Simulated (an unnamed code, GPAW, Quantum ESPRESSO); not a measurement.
# Mg2Ge: valence-band photoemission, part 9 of 9

Wanted: projected DOS of Mg2Ge, weighted into photoemission and X-ray emission spectra, at several levels of theory.

unnamed code, Quantum ESPRESSO 7.5 and GPAW 26.7.0; DFT, PBE, plane-wave PAW, default files, scalar-relativistic (the session's first sound run).

So far. Step 5 (Quantum ESPRESSO: self-consistent run): The run ends at a pressure of 0.99 GPa. Step 8 (Quantum ESPRESSO: bands): On this path the gap is indirect, 0.15 eV, with the valence top at Γ and the conduction bottom at X. The least direct gap is 1.06 eV.

The database entry behind the starting cell differs from later determinations by our own check (0.1 to 0.3 % short, probably kX units), so it need not match the best structure at ambient conditions.

### 10. Other settings

This step: DFT, PBE, plane-wave PAW, default files, with spin-orbit coupling; changed: scf.algorithm = "direct_min", hamiltonian.pseudopotentials = {"kind": "paw_fr"}, magnetization = {"noncollinear": true, "spin_orbit": true} (unnamed code).

Some settings are changed to see whether the read-outs move.

input.yaml reads:

```yaml
crystal:
  lattice:
    - [0.0, 3.189, 3.189]
    - [3.189, 0.0, 3.189]
    - [3.189, 3.189, 0.0]
  atoms:
    - { symbol: Ge, position: [0.0, 0.0, 0.0] }
    - { symbol: Mg, position: [0.75, 0.75, 0.75] }
    - { symbol: Mg, position: [0.25, 0.25, 0.25] }
kpoints:
  mp_grid: { grid: [10, 10, 10] }
scf:
  occupations: { method: fermi_dirac, width: 0.05 }
  n_extra_bands: 10
  algorithm: direct_min
hamiltonian:
  xc: pbe
  pseudopotentials: { kind: paw_fr }
output:
  forces: true
  stress: true
  dos:
    projected: true
    de: 0.05
    e_range: [-30, 12]
    nscf_kmesh: { grid: [18, 18, 18] }
magnetization:
  noncollinear: true
  spin_orbit: true
```

Started as:

```console
dft run input.yaml --threads 4 --pin off --max-ram 8192MiB --backend cpu --events-out ev --progress --plain --runs-dir out
```

Numbers of over 12 decimals in the logs are rounded to 6 here.

The program printed:

```text
[...]
Crystal: 3 atoms, lattice volume = 64.862 Å³
Basis set: ecut = 420 eV, 1243 PW (Γ), exchange–correlation on 64×64×64 points (8 copies of the dense FFT grid, shifted against one another)
Bands: 44, of which v1, the nominal top of the filled ones, is band 34 counted from 1 (33 counted from 0)
Symmetry: 48 space group operations + 48 with time reversal
[...]
k-points: 47 of 1000
Projection manifold: j_resolved (fully-relativistic pseudo-atomic orbitals)
[...]
iter 1 solved again at ethr=1.63e-3 eV; its pass at ethr=1.00e-1 eV (dr2=5.55e-1 eV) is discarded
[...]
SCF iter   2: F=—  HF=-8143.645031 eV  |F-HF|=—  |Δ(HF+E_count)|=   1.96e-2  Δρ=1.20e-2  dr2=4.11e-2  dr2_m=0.00e0 (ungated)  ethr=1.21e-4  |M|=0.00e0 ∫|m|=0.00e0 μB  |m|>n=0.0e0 m-floor=0.0e0 τ_xc=0.0e0  ⟨swp⟩=3.3  Hψ=9088  notcnv=0  defer=25
[...]
spin=Noncollinear: Kerker preconditioning applied to the charge; magnetization (m_x, m_y, m_z) channels mix plain (no charge-response kernel on spin).
SCF iter   3: F=—  HF=-8143.596123 eV  |F-HF|=—  |Δ(HF+E_count)|=   4.89e-2  Δρ=2.08e-3  dr2=6.34e-3  dr2_m=0.00e0 (ungated)  ethr=1.21e-4  |M|=0.00e0 ∫|m|=0.00e0 μB  |m|>n=0.0e0 m-floor=0.0e0 τ_xc=0.0e0  ⟨swp⟩=3.6  Hψ=5316  notcnv=0  defer=24
[...]
SCF iter   5: F=-8143.592763 eV  HF=-8143.592763 eV  |F-HF|=5.73e-8  |Δ(HF+E_count)|=   5.81e-6  Δρ=1.13e-5  dr2=2.42e-8  dr2_m=0.00e0 (ungated)  ethr=7.49e-8  |M|=0.00e0 ∫|m|=0.00e0 μB  |m|>n=0.0e0 m-floor=0.0e0 τ_xc=0.0e0  ⟨swp⟩=4.1  Hψ=5285  notcnv=0  defer=5
the search or the solves at the SCF's close seem to have found levels that the self-consistency loop had missed (the run counts 2). By its estimate they hold under 1e-12 electrons; where the run keeps them, the occupations were computed again with them
SCF 1 converged in 5 iterations: F = -8143.592763 eV  dr2 = 2.42e-8
  Residual-converged pass: ⟨swp⟩=4.0  Hψ=6032  notcnv=0  max |occ|·‖R‖ = 5.9e-6 eV (tolerance 6.7e-6 eV)  dr2=2.34e-8  dr2_m=0.00e0 (ungated)  dr2_onsite=8.84e-8  max |Δocc| = 1.1e-8
[...]
SCF converged after 5 iterations
Stability not checked: this state was not tested for a lower state beside it, because a direct minimisation reached the state, and no test of it is asked (direct_minimisation; see scf.lower_state_search)
Magnetization: |M| = 0.0000 μB,  M = (+0.0000, +0.0000, +0.0000) μB
Absolute magnetization: 0.0000 μB (∫|m|)
  site 0: m = (+0.0000, +0.0000, +0.0000) μB, |m| = 0.0000 μB  (R = 1.14 Å)
  site 1: m = (+0.0000, +0.0000, +0.0000) μB, |m| = 0.0000 μB  (R = 1.14 Å)
  site 2: m = (+0.0000, +0.0000, +0.0000) μB, |m| = 0.0000 μB  (R = 1.14 Å)
Free energy (F): -8143.592763 eV
[...]
Internal energy: -8143.592068 eV  (E = F + TS)
E sigma→0 (E₀):  -8143.592416 eV
Entropy (-TS):   -0.000696 eV (-0.232 meV/atom)
Fermi energy:    7.042149 eV
[...]
--- Stress (GPa, compression-positive) ---
        1.048215      -0.000000       0.000000
       -0.000000       1.048215       0.000000
       -0.000000       0.000000       1.048215
  P = ⅓ Tr σ = 1.0482 GPa (10.482 kbar)
--- Band table (eV; the first three rows and the last of 47) ---
  k-point 0: bands = [... 30 lower, 6.9873, 6.9873, 6.9873, 6.9873, 7.9857, 7.9857, 9.7481, 9.7481, ... 6 higher]
  k-point 1: bands = [... 30 lower, 6.7589, 6.7589, 6.8793, 6.8793, 8.5394, 8.5394, 9.9412, 9.9412, ... 6 higher]
  k-point 2: bands = [... 30 lower, 6.5344, 6.5344, 6.6515, 6.6515, 8.4842, 8.4842, 10.2118, 10.2118, ... 6 higher]
  k-point 46: bands = [... 30 lower, 3.6067, 3.6067, 4.2730, 4.2730, 9.1629, 9.1629, 9.8006, 9.8006, ... 6 higher]
```

Elapsed: 78 s, on 4 threads of Arm Neoverse N1, shared host; peak memory 0.98 GiB; 5.2 min of CPU time.

This step gave:

```
free energy                                    : -8143.5928 eV
energy at zero smearing                        : -8143.5924 eV
smearing term TS                               : 6.96e-4 eV
Fermi energy                                   : 7.042 eV
gap by band count                              : 0.08456 eV
pressure                                       : 1.048 GPa
zero of energy                                 : Fermi level
share of occupied states in no projected shell : 0.0172 of the occupied states in the window
DOS at the Fermi level                         : 0.0043 states/eV/cell
```

The DOS has structure finer than the step of the table below, so its rows give means over 2 eV, whole bins alone (the curve runs from -25.6 to 3.58 eV). Peaks (eV: height): total -24.1: 40, -23.5: 60; Ge 4p -4.2: 1.58, -2.0: 1.55, 2.8: 0.224; Ge 4s -8.2: 2.66; Mg 3s -8.6: 0.468, -4.3: 0.742, 1.6: 0.810, 2.8: 0.493; Mg 3p* 2.0: 0.898, 2.8: 1.59, 3.4: 1.59.

* holds the states left over by the projection beside any projected weight of its own. Table of DOS by E, zero at the Fermi level; means over each step; values in states/eV/cell:

| E (eV) | total | Ge 4p | Ge 4s | Mg 3s | Mg 3p* | Ge 3d |
| --- | --- | --- | --- | --- | --- | --- |
| -24 | 5.00 | 3.4e-5 | 0 | 7.6e-4 | 1.5e-5 | 5.00 |
| -22 | 0 | 0 | 0 | 0 | 0 | 0 |
| -20 | 0 | 0 | 0 | 0 | 0 | 0 |
| -18 | 0 | 0 | 0 | 0 | 0 | 0 |
| -16 | 0 | 0 | 0 | 0 | 0 | 0 |
| -14 | 0 | 0 | 0 | 0 | 0 | 0 |
| -12 | 0 | 0 | 0 | 0 | 0 | 0 |
| -10 | 0.219 | 0.00430 | 0.121 | 0.0939 | 5.0e-4 | 0 |
| -8 | 0.781 | 0.00843 | 0.630 | 0.134 | 0.00801 | 0 |
| -6 | 0.00111 | 7.2e-4 | 5.6e-6 | 3.7e-4 | 6.7e-6 | 0 |
| -4 | 1.15 | 0.751 | 0.0690 | 0.313 | 0.0198 | 1.2e-4 |
| -2 | 1.52 | 1.24 | 0.0395 | 0.136 | 0.107 | 1.4e-4 |
| 0 | 0.512 | 0.306 | 0.00577 | 0.0647 | 0.136 | 6.1e-5 |
| 2 | 1.62 | 0.161 | 0.0772 | 0.504 | 0.877 | 3.5e-4 |

Simulated valence spectra by photon energy, shown to 13 eV, since a deeper line would dwarf them at some energies; the 100 % can be that line's tail at the edge; this run's widths, added to any smearing of the DOS itself: Gaussian 0.45 eV, Lorentzian 0.05 eV plus 0.08 an eV of depth. Intensity against binding energy, zero at the Fermi level; values in % of the maximum within 13 eV:

| binding energy (eV) | 21.2 eV | 150 eV | 250 eV | 1486.7 eV | 5414.7 eV |
| --- | --- | --- | --- | --- | --- |
| -1.0 | 1.27 | 9.43 | 9.35 | 2.59 | 0.911 |
| -0.5 | 2.06 | 10.2 | 10.3 | 3.29 | 1.25 |
| 0.0 | 9.03 | 14.2 | 15.3 | 8.54 | 3.77 |
| 0.5 | 44.3 | 32.8 | 39.3 | 34.8 | 16.5 |
| 1.0 | 86.1 | 56.0 | 68.7 | 66.6 | 32.0 |
| 1.5 | 98.3 | 65.6 | 79.8 | 77.6 | 38.0 |
| 2.0 | 97.1 | 68.5 | 82.2 | 79.1 | 39.5 |
| 2.5 | 72.5 | 59.5 | 69.3 | 63.6 | 33.1 |
| 3.0 | 56.5 | 54.2 | 61.4 | 54.1 | 29.5 |
| 3.5 | 51.9 | 54.2 | 60.6 | 52.6 | 29.6 |
| 4.0 | 62.1 | 64.1 | 71.7 | 62.9 | 35.2 |
| 4.5 | 53.3 | 57.0 | 63.1 | 52.5 | 28.0 |
| 5.0 | 17.5 | 29.5 | 31.2 | 19.7 | 10.2 |
| 5.5 | 5.21 | 21.3 | 21.4 | 9.31 | 5.03 |
| 6.0 | 2.62 | 20.9 | 20.7 | 8.02 | 4.76 |
| 6.5 | 1.73 | 22.5 | 22.2 | 9.06 | 6.13 |
| 7.0 | 1.37 | 26.3 | 25.9 | 12.7 | 9.93 |
| 7.5 | 1.39 | 36.2 | 35.9 | 23.9 | 21.7 |
| 8.0 | 2.21 | 68.3 | 68.2 | 63.1 | 62.5 |
| 8.5 | 3.90 | 99.7 | 99.6 | 99.6 | 99.5 |
| 9.0 | 3.99 | 80.2 | 79.6 | 71.4 | 69.0 |
| 9.5 | 2.72 | 56.0 | 55.2 | 39.6 | 35.9 |
| 10.0 | 1.38 | 41.2 | 40.4 | 20.4 | 16.4 |
| 10.5 | 0.709 | 35.9 | 35.0 | 12.3 | 8.05 |
| 11.0 | 0.460 | 35.5 | 34.5 | 9.44 | 4.92 |
| 11.5 | - | 36.8 | 35.8 | 8.39 | 3.50 |
| 12.0 | - | 39.1 | 38.0 | 8.04 | 2.74 |
| 12.5 | - | 42.0 | 40.8 | 8.07 | 2.29 |

Spectra as before, but with a recipe of its own (widths, and in some runs the light), which changes peak heights and what is resolved: Gaussian 0.45 eV, Lorentzian 0.05 eV plus 0.08 times the binding energy, unpolarised light, analyser at 60°, Fermi edge at 20 K; some photon energies differ too.

### 11. Cross-check between programs

Each program ran the same cell and functional with its own potentials and basis. Levels are from each run's zero of energy.

| quantity | unnamed code | QE | GPAW |
| --- | --- | --- | --- |
| gap on the path (eV) | 0.15 | 0.15 | 0.13 |

### 12. Summary of results

```yaml
least_gap_on_the_mesh_and_the_path: 0.15 eV
strongest_listed_peak_within_13_ev_of_the_zero_at_1486p7_ev: 8.3 eV binding, mostly Ge 4s
strongest_listed_peak_within_13_ev_of_the_zero_at_21p2_ev: 1.7 eV binding, mostly Ge 4p
pbe_12_s_on_4_threads: gap 0.15 eV, highest Al Kα peak within 13 eV at 8.3 eV (Ge 4s)
spin_orbit_1p7_min_on_4_threads: gap 0.08 eV, highest Al Kα peak within 13 eV at 8.4 eV (Ge 4s)
volume_x_1p08_8p4_s_on_4_threads: gap 0.21 eV, highest Al Kα peak within 13 eV at 8.2 eV (Ge 4s)
qe: gap 0.15 eV, highest Al Kα peak within 13 eV at 8.3 eV (Ge 4s)
other_settings_78_s_on_4_threads: gap 0.08 eV, highest Al Kα peak within 13 eV at 8.5 eV (Ge 4s)
```

**Reading.** Mg2Ge is an insulator or semiconductor at the base level (gap 0.15 eV), and its valence spectrum changes with photon energy as the shells' cross sections do. At 21.2 eV the valence spectrum has its highest listed peaks within 10.8 eV at 1.7 eV (Ge 4p) and 4.1 eV (Ge 4p). At 1486.7 eV the valence spectrum has its highest listed peaks within 13 eV at 1.8 eV (Ge 4p), 4.1 eV (Ge 4p) and 8.3 eV (Ge 4s), and the deeper Ge 3d line at 23.6 eV is higher still (without the spin–orbit splitting that a measurement shows). The shell named is the one with most of the intensity, cross sections included, not always the one with most states there. In the main run, from 1486.7 eV towards hard X-rays the Ge 4s share grows by 39 points, as its cross section falls more slowly with photon energy than those of the shells it gains on. With spin-orbit coupling on, the gap on the path moves from 0.15 to 0.08 eV. With volume scaled by 1.08, the gap on the path moves from 0.15 to 0.21 eV. The plane-wave programs agree on the gap on the path to 0.01 eV. At 21.2 eV the area is led by Ge 4p (95 %), at 9251.7 eV by Ge 4s (44 %), since cross sections fall faster with photon energy for shells of higher angular momentum. Kohn–Sham levels aren't quasiparticle energies, so peak positions are approximate. Semilocal functionals underbind filled localised shells, so the Ge 3d peak should lie deeper in a measurement, and spin–orbit coupling splits d and f lines of heavy atoms. Each run has its own recipe for the spectra (widths, photon energies, in some runs the light), so peak heights and places can differ between runs for that reason too. Semilocal Kohn–Sham gaps are too small as a rule.

[Logs are printed without paths, hosts, clocks, repeated set-up lines and the standing remarks that a program may print on its own settings, such as how far it seeks lower states.]

[Hosts, paths, dates, database ids (printed as entryN), source tags and the programs' standing remarks are cut or masked in the printed files.]

[Maps of the electrostatic potential energy from the unnamed code leave out the sawtooth potential of an applied field or a dipole correction, so their vacuum need not be flat; work functions include it.]

[Peak lists hold at most the 14 tallest peaks of each spectrum; further lines can be left out.]
